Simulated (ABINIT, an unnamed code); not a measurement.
An input for ABINIT 10.8.3.22 (patched build) (AlGaN2 (P3m1)):

```
acell 3*1.0 Angstrom
rprim 
  3.145282644058 -0.000000000015 0.000000000000
  -1.572641322016 2.723894671844 0.000000000000
  0.000000000000 0.000000000000 5.096893730000
ntypat 3
znucl 13 31 7
natom 4
typat 1 2 3 3
xred 
  0.000000000000 0.000000000000 0.999263770000
  0.666666666667 0.333333333333 0.497174210000
  0.666666666667 0.333333333333 0.111803640000
  0.000000000000 0.000000000000 0.628158390000
pp_dirpath "pseudos"
pseudos "Al.upf, Ga.upf, N.upf"
ecut 36
iscf -2
irdden 1
kptopt 0
nkpt 75
kpt 
  0.00000000 0.00000000 0.00000000
  0.06250000 0.00000000 0.00000000
  0.12500000 0.00000000 0.00000000
  0.18750000 0.00000000 0.00000000
  0.25000000 0.00000000 0.00000000
  0.31250000 0.00000000 0.00000000
  0.37500000 0.00000000 0.00000000
  0.43750000 0.00000000 0.00000000
  0.50000000 0.00000000 0.00000000
  0.47916667 0.04166667 0.00000000
  0.45833333 0.08333333 0.00000000
  0.43750000 0.12500000 0.00000000
  0.41666666 0.16666666 0.00000000
  0.39583333 0.20833333 0.00000000
  0.37500000 0.25000000 0.00000000
  0.35416666 0.29166666 0.00000000
  0.33333333 0.33333333 0.00000000
  0.29166666 0.29166666 0.00000000
  0.25000000 0.25000000 0.00000000
  0.20833333 0.20833333 0.00000000
  0.16666666 0.16666666 0.00000000
  0.12500000 0.12500000 0.00000000
  0.08333333 0.08333333 0.00000000
  0.04166667 0.04166667 0.00000000
  0.00000000 0.00000000 0.00000000
  0.00000000 0.00000000 0.06250000
  0.00000000 0.00000000 0.12500000
  0.00000000 0.00000000 0.18750000
  0.00000000 0.00000000 0.25000000
  0.00000000 0.00000000 0.31250000
  0.00000000 0.00000000 0.37500000
  0.00000000 0.00000000 0.43750000
  0.00000000 0.00000000 0.50000000
  0.06250000 0.00000000 0.50000000
  0.12500000 0.00000000 0.50000000
  0.18750000 0.00000000 0.50000000
  0.25000000 0.00000000 0.50000000
  0.31250000 0.00000000 0.50000000
  0.37500000 0.00000000 0.50000000
  0.43750000 0.00000000 0.50000000
  0.50000000 0.00000000 0.50000000
  0.47916667 0.04166667 0.50000000
  0.45833333 0.08333333 0.50000000
  0.43750000 0.12500000 0.50000000
  0.41666666 0.16666666 0.50000000
  0.39583333 0.20833333 0.50000000
  0.37500000 0.25000000 0.50000000
  0.35416666 0.29166666 0.50000000
  0.33333333 0.33333333 0.50000000
  0.29166666 0.29166666 0.50000000
  0.25000000 0.25000000 0.50000000
  0.20833333 0.20833333 0.50000000
  0.16666666 0.16666666 0.50000000
  0.12500000 0.12500000 0.50000000
  0.08333333 0.08333333 0.50000000
  0.04166667 0.04166667 0.50000000
  0.00000000 0.00000000 0.50000000
  0.50000000 0.00000000 0.50000000
  0.50000000 0.00000000 0.43750000
  0.50000000 0.00000000 0.37500000
  0.50000000 0.00000000 0.31250000
  0.50000000 0.00000000 0.25000000
  0.50000000 0.00000000 0.18750000
  0.50000000 0.00000000 0.12500000
  0.50000000 0.00000000 0.06250000
  0.50000000 0.00000000 0.00000000
  0.33333333 0.33333333 0.50000000
  0.33333333 0.33333333 0.43750000
  0.33333333 0.33333333 0.37500000
  0.33333333 0.33333333 0.31250000
  0.33333333 0.33333333 0.25000000
  0.33333333 0.33333333 0.18750000
  0.33333333 0.33333333 0.12500000
  0.33333333 0.33333333 0.06250000
  0.33333333 0.33333333 0.00000000
istwfk *1
nband 20
nbdbuf 2
tolwfr 1e-08
nstep 40
prtwf 0
prtvol 0
indata_prefix "in"
outdata_prefix "out"
tmpdata_prefix "tmp"
```

```sh
abinit run.abi > log
```

**Question.** How long will it take on 1 MPI rank of Arm Neoverse V1, shared host, and how much memory?

It took 87 s; on shared hardware allow 43 s to 2.9 min. Peak host memory was 0.13 GiB.

[Paths, hosts, dates, memory and timing lines, banners, echoed tables and standing remarks are left out of the program output.]

[Logs are printed without paths, hosts, clocks, repeated set-up lines and the standing remarks that a program may print on its own settings, such as how far it seeks lower states.]

[Runs of the session that timed out or met a known fault of the program may be left out.]

[Hosts, paths, dates, database ids (printed as entryN), source tags and the programs' standing remarks are cut or masked in the printed files.]

[G0W0 gaps are taken among the corrected bands and points alone; a level outside them can change the order at an edge.]

[Where the unnamed code stands beside ABINIT at settings called matched, ABINIT's density can come from a denser mesh and the files from another edition; pairs whose starting gaps differed by over 0.03 eV were left out, so agreement reads better than it is.]
